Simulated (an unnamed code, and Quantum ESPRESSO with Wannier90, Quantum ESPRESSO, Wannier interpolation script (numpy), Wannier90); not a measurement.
# NaVSe2: Hall conductivities by two programs

The same cell of NaVSe2 goes through two programs. Which numbers are robust?

Program: unnamed code, and Quantum ESPRESSO with Wannier90. Level of theory: PBE, plane waves, spinors with spin–orbit coupling; Wannier interpolation. Results are calculated unless marked as measured.

## 1. Starting point

It takes space group R-3m (No. 166, trigonal). The conventional cell has a = 3.763 Å, b = 3.763 Å, c = 20.312 Å, α = 90.00°, β = 90.00°, γ = 120.00°. Nearest to Na lie 6 Se at 2.94 Å. V has 6 Se at 2.59 Å nearest. Se has 3 V at 2.59 Å and 3 Na at 2.94 Å nearest. Farther neighbours and most contacts between anions are not listed.

As a file:

```cif
data_structure
_symmetry_space_group_name_H-M 'P 1'
_symmetry_Int_Tables_number 1
_cell_length_a 7.1106
_cell_length_b 7.1106
_cell_length_c 7.1106
_cell_angle_alpha 30.687
_cell_angle_beta 30.687
_cell_angle_gamma 30.687
_cell_volume 83.03
loop_
_atom_site_label
_atom_site_type_symbol
_atom_site_fract_x
_atom_site_fract_y
_atom_site_fract_z
_atom_site_occupancy
Na1 Na 0.50000 0.50000 0.50000 1
V2 V 0.00000 0.00000 0.00000 1
Se3 Se 0.26389 0.26389 0.26389 1
Se4 Se 0.73611 0.73611 0.73611 1
```

The cell is taken from the Materials Project. The cell comes from a database of computed structures and need not be a phase that has been made.

## 2. The state with spin–orbit coupling, the unnamed code

Without spin–orbit coupling the anomalous Hall conductivity of a collinear magnet vanishes, so the run uses two-component states. It also sets the energy scale for the windows of the Wannier step. With the coupling on, the direction of the moments lowers the symmetry and decides which components may be finite. A path through the zone is solved too, as a test for the model.

Starting order: parallel moments, majority spin along (0.00, 0.00, 1.00).

File input.yaml:

```yaml
crystal:
  lattice:
    - [1.8815272839, 1.0863002839, 6.7705448474]
    - [-1.8815272839, 1.0863002839, 6.7705448474]
    - [0.0, -2.1726005677, 6.7705448474]
  atoms:
    - { symbol: Na, position: [0.5, 0.5, 0.5] }
    - { symbol: V, position: [0.0, 0.0, 0.0], spin: 2.0, spin_axis: [0.0, 0.0, 1.0] }
    - { symbol: Se, position: [0.2638869, 0.2638869, 0.2638869] }
    - { symbol: Se, position: [0.7361131, 0.7361131, 0.7361131] }
kpoints:
  mp_grid: { grid: [5, 5, 5] }
  band_path:
    path:
      - [0.0, 0.0, 0.0]
      - [0.5, 0.5, 0.5]
      - [0.8161715945, 0.1838284055, 0.5]
      - [0.5, -0.1838284055, 0.1838284055]
      - [0.5, 0.0, 0.0]
      - [0.0, 0.0, 0.0]
    npoints: 15
scf:
  occupations: { method: fermi_dirac, width: 0.05 }
  n_extra_bands: 12
  max_iter: 120
hamiltonian:
  xc: pbe
  pseudopotentials: { kind: nc_fr }
magnetization:
  noncollinear: true
  spin_orbit: true
basis:
  ecutwfc: 840.0
output:
  write_bands: true
  eigenvalues: true
checkpoint:
  write: ck
```

On the command line:

```sh
dft run input.yaml --threads 4 --pin off --max-ram 9216MiB --backend cpu --events-out ev --progress --plain --runs-dir out
```

Numbers of over 12 decimals in the logs are rounded to 6 here.

What it wrote:

```text
Warning: basis.ecutwfc = 840 eV is below the records' recommended 1197.300995 eV, and the density's cutoff is lower with it unless basis.ecutrho_ratio is high enough to keep the records' density cutoff: compare with a run at a higher cutoff
[...]
k-point 0: bands = [... 50 lower, 8.5497, 8.6135, 8.7260, 8.7657, 8.8500, 10.4923, 10.4952, 10.7317, ... 8 higher]
  k-point 1: bands = [... 50 lower, 8.0815, 8.1394, 8.4829, 9.1258, 9.1913, 10.4536, 10.5398, 11.0099, ... 8 higher]
  k-point 2: bands = [... 50 lower, 7.1760, 7.2479, 8.3754, 8.9644, 9.1448, 10.2227, 10.8327, 11.2077, ... 8 higher]
  k-point 18: bands = [... 50 lower, 7.5593, 7.8750, 8.4390, 9.1284, 9.4216, 10.3730, 10.3908, 11.0660, ... 8 higher]
[key lines of the parts left out:]
SCF converged after 17 iterations
Magnetization: |M| = 2.0018 μB,  M = (+0.0000, +0.0000, +2.0018) μB
Free energy (F): -9850.200134 eV
Fermi energy:    9.093303 eV
```

It took 57 s on 4 threads of Arm Neoverse V2, shared host; peak memory 1.5 GiB; 3.8 min of CPU time.

Numbers from this step:

```
Fermi energy  : 9.093 eV
magnetization : 2.002 μB
```

The run ends ferromagnetic, in the typed pattern.

The cutoff lies under the one recommended for these potentials, to save time; total energies need not be converged at it.

## 3. The Wannier set

Hall sums need up to millions of k-points, far too many to solve directly. Wannier functions carry the Hamiltonian from a coarse mesh to any point. States in the frozen window are kept exactly on the mesh, and the wide outer window gives the s and p orbitals states to project on.

Trial orbitals: V 4s, V 3d, Se 4s and Se 4p (28 spinor functions). The windows are counted from the Fermi energy of the run before: outer to 10.9 eV above it, frozen to 2.0 eV.

input.yaml, the sections that differ from step 2:

```yaml
kpoints:
  mp_grid: { grid: [5, 5, 5] }
checkpoint:
  read: ck
  post_process_only: true
output:
  wannier:
    kmesh: [4, 4, 4]
    projections:
      - { species: V, l: s, shell: 4 }
      - { species: V, l: d, shell: 3 }
      - { species: Se, l: s, shell: 4 }
      - { species: Se, l: p, shell: 4 }
    seedname: w
    disentanglement: { window: [-4.82, 20.03], frozen_window: [-4.82, 11.09] }
# crystal, scf, hamiltonian, magnetization, basis: as in step 2
```

What it wrote:

```text
[...]
Crystal: 4 atoms, lattice volume = 83.030 Å³
Basis set: ecut = 840 eV, 4587 PW (Γ), FFT grids on a1−a3, a2−a3, a3
Bands: 66, of which v1, the nominal top of the filled ones, is band 54 counted from 1 (53 counted from 0)
Symmetry: 6 space group operations + 6 with time reversal
[...]
k-points: 19 of 125 (time reversal used)
[...]
--- Band table (eV; the first three rows and the last of 19) ---
  k-point 0: bands = [... 50 lower, 8.5497, 8.6135, 8.7260, 8.7657, 8.8500, 10.4923, 10.4952, 10.7317, ... 8 higher]
  k-point 1: bands = [... 50 lower, 8.0815, 8.1394, 8.4829, 9.1258, 9.1913, 10.4536, 10.5398, 11.0099, ... 8 higher]
  k-point 2: bands = [... 50 lower, 7.1760, 7.2479, 8.3754, 8.9644, 9.1448, 10.2227, 10.8327, 11.2077, ... 8 higher]
  k-point 18: bands = [... 50 lower, 7.5593, 7.8750, 8.4390, 9.1284, 9.4216, 10.3730, 10.3908, 11.0660, ... 8 higher]
[key lines of the parts left out:]
Magnetization: |M| = 2.0018 μB,  M = (+0.0000, +0.0000, +2.0018) μB
Free energy (F): -9850.200134 eV
Fermi energy:    9.093303 eV
```

The job ended after 2.6 min (4 threads; peak memory 1.7 GiB; 10 min of CPU time).

The run warns that some states missed the solver's threshold; the test on the path below shows whether that reached the model.

The run wrote the overlaps, projections and energies for the next step.

## 4. Interpolation on dense meshes

Now the model is summed over the zone. Several meshes show the convergence; the finer ones use the symmetry of the state to skip equivalent points.

A script picks the subspace from the projections, lowers the spread by a short descent, and takes spin and orbital operators from the orthonormalised projections. Pairs of states closer than 0.02 eV are damped in the spin and orbital sums (the key broadening serves the optics alone). Meshes are rounded to multiples of the Wannier mesh, and the results are averaged over the point group, which imposes its zeros and equalities. The tops of the windows are set anew from the energies on the Wannier mesh. Vectors are given as (σ_yz, σ_zx, σ_xy). The axis is that of the majority spin, which the programs print as a positive magnetization (up less down electrons); the magnetic moment of electrons points against their spin, so papers that count along it give the other sign.

File berry.in:

```
seed = w
model = projections
fermi_energy = 9.09330
temperature = 300
threads = 4
electrons = 18
moments = 0.000 -0.000 -0.005  0.000 -0.000 1.795  -0.000 0.000 -0.047  -0.000 0.000 -0.047
meshes = 24 24 24  52 52 52  80 80 80
reduce_mesh = true
outer_window = -4.82 19.91
frozen_window = -4.82 11.09
subspace_iterations = 15
spread_steps = 150
start = atomic
broadening = 0.1
plane = -0.5 -0.0 -0.5  1 0 0  0 0 1
plane_points = 61
node_window = 0.2
node_mesh = 14
tight_binding_limit = true
bands_file = bands.tsv
path = 0 0 0  0.5 0.5 0.5  0.81617159 0.18382841 0.5  0.5 -0.18382841 0.18382841  0.5 0 0  0 0 0
check_window = 1.5
```

On the command line:

```sh
python berry.py berry.in
```

What it wrote:

```text
Wannier interpolation of Berry-phase quantities

 bands 82, functions 28, k-points 64 (4 4 4), neighbours 8
 states in the outer window: 36 to 45; frozen: 20 to 23
 subspace: Omega_I = 36.9351 A^2 after 15 iterations; least singular value of the projections 2.86e-01; spread descent 137 steps; share on the trial orbitals 0.9864
 total spread 43.9312 A^2
   n      centre (A)                     spread (A^2)
   1    0.0000    0.0000    0.0000     4.1526
   2    0.0000    0.0000    0.0000     4.4740
   3    0.0000    0.0000    0.0000     0.9704
   4    0.0000    0.0000    0.0000     1.3052
   5    0.0000    0.0000    0.0000     0.9888
   6    0.0000    0.0000    0.0000     0.9764
[...]
sums are averaged over 12 operations of the point group (6 with time reversal)
 Fermi level of the model for 18 electrons at 300 K: 9.0895 eV (-4 meV from the typed one)

 bands on the path within 1.5 eV of the Fermi level: miss against the run's own, r.m.s. 15.8 meV, largest 108 meV (850 levels)
 model ready after 11 s

 anomalous Hall conductivity at the Fermi level (S/cm)
   mesh            T = 0: yz          zx          xy    |  T: yz          zx          xy       seconds   points summed
   24   24   24          0.0         0.0       312.4  |         0.0         0.0       325.4       5.1     13824
   52   52   52          0.0         0.0       302.5  |         0.0         0.0       317.2       5.4     14784
   80   80   80          0.0         0.0       295.1  |         0.0         0.0       314.9      18.1     49984
 mesh 24 24 24: spin Hall z:xy x:yz y:zx    -142.0       0.7     -36.8; orbital    -138.3     413.0     449.7; Nernst   0.000   0.000   0.016
 mesh 52 52 52: spin Hall z:xy x:yz y:zx    -138.7       0.4     -34.4; orbital    -126.6     426.0     443.9; Nernst   0.000   0.000   0.232
 mesh 80 80 80: spin Hall z:xy x:yz y:zx    -137.9       0.3     -34.6; orbital    -128.6     424.3     445.0; Nernst   0.000   0.000   0.178
 without the off-diagonal position elements, mesh 52 52 52, at T:         0.0         0.0       316.1
 largest part removed by the averaging on the shifted mesh 24 24 24 (noise of model and mesh): ahc 3, shc 3, ohc 64

 at the Fermi level, T = 300 K: states below 18.000, density of states 6.834 /eV a cell
 anomalous Nernst conductivity yz zx xy (A/(m K)):     0.000     0.000     0.178
 plasma energies xx yy zz (eV):    1.498    1.498    0.960
 spin moment of the model (muB):    0.000    0.000    1.972
 orbital moment about the atoms (muB):   0.0000   0.0000  -0.1529
 spin Hall conductivity ((hbar/e) S/cm); rows current, columns field
   x         2.4        0.0        0.0
             0.0       -2.4        0.3
             0.0       34.6        0.0
   y         0.0       -2.4       -0.3
            -2.4        0.0        0.0
           -34.6        0.0        0.0
   z         0.0     -137.9        0.0
           137.9        0.0        0.0
             0.0        0.0        0.0
 orbital (atom-centred) Hall conductivity ((hbar/e) S/cm); rows current, columns field
   x       479.3        0.0        0.0
             0.0     -479.3      424.3
             0.0     -445.0        0.0
   y         0.0     -479.3     -424.3
          -479.3        0.0        0.0
           445.0        0.0        0.0
   z         0.0     -128.6        0.0
           128.6        0.0        0.0
             0.0        0.0        0.0
[...]
curvature map on 61 x 61 points: largest |Omega| x y z (A^2)      244.5      366.4      388.6

 touching points of neighbouring bands within 0.2 eV: 0 found (7 s; the search isn't exhaustive)
    k (fractional)              lower band  E-EF (eV)  Chern number

 done after 54 s
```

Elapsed: 54 s, on 4 threads; peak memory 0.31 GiB.

The model follows the run's bands within 1.5 eV of the Fermi energy to 16 meV r.m.s. and 108 meV at worst, inside the 50 and 400 meV that were set as limits.

On the meshes from coarse to fine the Hall conductivity along the spin axis at 300 K reads 325, 317 and 315 S/cm. The last step changes it by under 1 %, so at the Fermi energy the sum has settled for this model.

On the meshes from coarse to fine the spin Hall component z:xy at 300 K reads -142, -139 and -138 (hbar/e) S/cm. The last step changes it by under 1 %, so at the Fermi energy the sum has settled for this model.

T = 300 K, mesh [80, 80, 80]. Anomalous Hall conductivity, xy against shift of the Fermi energy, zero at the neutral filling:

shift of the Fermi energy (eV), anomalous Hall conductivity, xy (S/cm) and a bar from the least value:
```
    -1.50        -64 ###############
    -1.40        -35 ################
    -1.30        -25 #################
    -1.20         16 ##################
    -1.10        117 #####################
    -1.00        190 ########################
    -0.90        202 ########################
    -0.80        365 ##############################
    -0.65        308 ############################
    -0.55        124 ######################
    -0.45       -410 ###
    -0.35       -502 
    -0.25       -200 ##########
    -0.15        -16 #################
    -0.05        266 ###########################
     0.00        315 ############################
     0.05        273 ###########################
     0.15         98 #####################
     0.25          3 #################
     0.35         -2 #################
     0.45          0 #################
     0.55          0 #################
     0.65          0 #################
     0.80          0 #################
     0.90          0 #################
     1.00         -1 #################
     1.10         -4 #################
     1.20         -6 #################
     1.30         -6 #################
     1.40         23 ##################
     1.50        234 #########################
```

T = 300 K, mesh [80, 80, 80]. The spin Hall conductivity, z:xy by shift of the Fermi energy, zero at the neutral filling:

shift of the Fermi energy (eV), spin Hall conductivity, z:xy ((hbar/e) S/cm) and a bar from the least value:
```
    -1.50        160 #####################
    -1.40        216 #########################
    -1.30        254 ############################
    -1.20        281 ##############################
    -1.10        284 ##############################
    -1.00        263 #############################
    -0.90        213 #########################
    -0.80        174 ######################
    -0.65        132 ###################
    -0.55        118 ##################
    -0.45        269 #############################
    -0.35        253 ############################
    -0.25        101 #################
    -0.15         14 ###########
    -0.05       -114 ##
     0.00       -138 
     0.05       -121 #
     0.15        -42 #######
     0.25          1 ##########
     0.35          2 ##########
     0.45          1 ##########
     0.55          1 ##########
     0.65          1 ##########
     0.80          1 ##########
     0.90          1 ##########
     1.00          1 ##########
     1.10          1 ##########
     1.20          2 ##########
     1.30          4 ##########
     1.40         15 ###########
     1.50         70 ###############
```

## 5. Self-consistent run, Quantum ESPRESSO

The second program starts from the same cell and the same pattern of moments (typed as fractions of the valence charge, somewhat larger).

Starting order: parallel moments, majority spin along (0.00, 0.00, 1.00).

File scf.in:

```
&control
  calculation = 'scf', prefix = 'w', outdir = './tmp', pseudo_dir = './pseudo'
/
&system
  ibrav = 0, nat = 4, ntyp = 3
  ecutwfc = 66
  occupations = 'smearing', smearing = 'fd', degauss = 0.003675
  nbnd = 67
  noncolin = .true., lspinorb = .true.
  starting_magnetization(2) = 0.231, angle1(2) = 0.0000, angle2(2) = 0.0000
/
&electrons
  conv_thr = 1e-09, mixing_beta = 0.4, mixing_mode = 'plain', electron_maxstep = 100
/
CELL_PARAMETERS angstrom
 1.88152728 1.08630028 6.77054485
 -1.88152728 1.08630028 6.77054485
 0.00000000 -2.17260057 6.77054485
ATOMIC_SPECIES
 Na 1.0 Na.upf
 V 1.0 V.upf
 Se 1.0 Se.upf
ATOMIC_POSITIONS crystal
 Na 0.50000000 0.50000000 0.50000000
 V 0.00000000 0.00000000 0.00000000
 Se 0.26388690 0.26388690 0.26388690
 Se 0.73611310 0.73611310 0.73611310
K_POINTS automatic
 5 5 5 0 0 0
```

On the command line:

```sh
OMP_NUM_THREADS=1 mpirun -n 4 pw.x -nk 4 -in scf.in > scf.out
```

What it wrote:

```text
[excerpt: banner, timings and solver notes left out]
Program PWSCF v.7.5 starts
     bravais-lattice index     =            0
     lattice parameter (alat)  =      13.4371  a.u.
     unit-cell volume          =     560.3145 (a.u.)^3
     number of atoms/cell      =            4
     number of atomic types    =            3
     number of electrons       =        54.00
     number of Kohn-Sham states=           67
[...]
Called by *egterg:
     Called by h_psi:
     General routines
     Parallel routines
=------------------------------------------------------------------------------=
   JOB DONE.
=------------------------------------------------------------------------------=
=------------------------------------------------------------------------------=
   JOB DONE.
=------------------------------------------------------------------------------=
[key lines of the parts left out:]
total magnetization       =    -0.00    -0.00     2.00 Bohr mag/cell
!    total energy              =    -724.08601420 Ry
the Fermi energy is     9.0892 ev
convergence has been achieved in  13 iterations
```

Hardware: 4 MPI ranks.

Numbers from this step:

| Property | Result |
| --- | --- |
| Fermi energy | 9.089 eV |
| magnetization | 0, 0, 2 μB |
| absolute magnetization | 2.48 μB |

The run ends ferromagnetic, in the typed pattern.

## 6. Non-self-consistent run

This interface needs every point of a uniform mesh, without symmetry, and many empty states for the outer window.

File nscf.in:

```
&control
  calculation = 'nscf', prefix = 'w', outdir = './tmp', pseudo_dir = './pseudo', verbosity = 'low'
/
&system
  ibrav = 0, nat = 4, ntyp = 3
  ecutwfc = 66
  occupations = 'smearing', smearing = 'fd', degauss = 0.003675
  nbnd = 80
  noncolin = .true., lspinorb = .true.
  starting_magnetization(2) = 0.231, angle1(2) = 0.0000, angle2(2) = 0.0000
  nosym = .true., noinv = .true.
/
&electrons
  conv_thr = 1e-09, mixing_beta = 0.4, mixing_mode = 'plain', electron_maxstep = 100, diago_full_acc = .true.
/
CELL_PARAMETERS angstrom
 1.88152728 1.08630028 6.77054485
 -1.88152728 1.08630028 6.77054485
 0.00000000 -2.17260057 6.77054485
ATOMIC_SPECIES
 Na 1.0 Na.upf
 V 1.0 V.upf
 Se 1.0 Se.upf
ATOMIC_POSITIONS crystal
 Na 0.50000000 0.50000000 0.50000000
 V 0.00000000 0.00000000 0.00000000
 Se 0.26388690 0.26388690 0.26388690
 Se 0.73611310 0.73611310 0.73611310
K_POINTS crystal
64
 0.0000000000 0.0000000000 0.0000000000 0.01562500
 0.0000000000 0.0000000000 0.2500000000 0.01562500
 0.0000000000 0.0000000000 0.5000000000 0.01562500
 ... (the rest of the uniform mesh)
```

On the command line:

```sh
OMP_NUM_THREADS=1 mpirun -n 4 pw.x -nk 4 -in nscf.in > nscf.out
```

What it wrote:

```text
[excerpt: banner, timings and solver notes left out]
[banner, memory and clock lines left out]
     bravais-lattice index     =            0
     lattice parameter (alat)  =      13.4371  a.u.
     unit-cell volume          =     560.3145 (a.u.)^3
     number of atoms/cell      =            4
     number of atomic types    =            3
     number of electrons       =        54.00
     number of Kohn-Sham states=           80
     kinetic-energy cutoff     =      66.0000  Ry
     charge density cutoff     =     264.0000  Ry
[...]
4.1819   4.3871   6.1161   6.2400   6.5422   6.7159   7.1975   7.2063
     8.3852   8.3912   8.4287   8.5196   8.7199   8.8039   8.9347  10.4890
    10.4922  10.9273  11.4484  11.5873  12.2966  12.3945  12.9133  13.0723
    13.5538  13.8424  15.7574  16.0299  16.6344  16.6666  16.9763  16.9991
    18.6835  18.6923  18.9720  18.9796  19.9129  20.1686  20.2395  20.3826
     the Fermi energy is     9.0826 ev
     (compare with:     9.0892 eV, computed in scf)
     XML data file, pseudopotentials, collected wavefunctions
```

[end of part 1 of 2]

[Logs and program files are shortened in this print: banners, set-up blocks, solver, clock and traceback lines can be left out without a mark of their own.]

[Logs are printed without paths, hosts, clocks, repeated set-up lines and the standing remarks that a program may print on its own settings, such as how far it seeks lower states.]

[Hosts, paths, dates, database ids (printed as entryN), source tags and the programs' standing remarks are cut or masked in the printed files.]

[Where a cell is said to come from a database of computed structures, the database is the Materials Project.]

[Lattice constants of own cells that a recipe calls measured were typed without a cited source.]
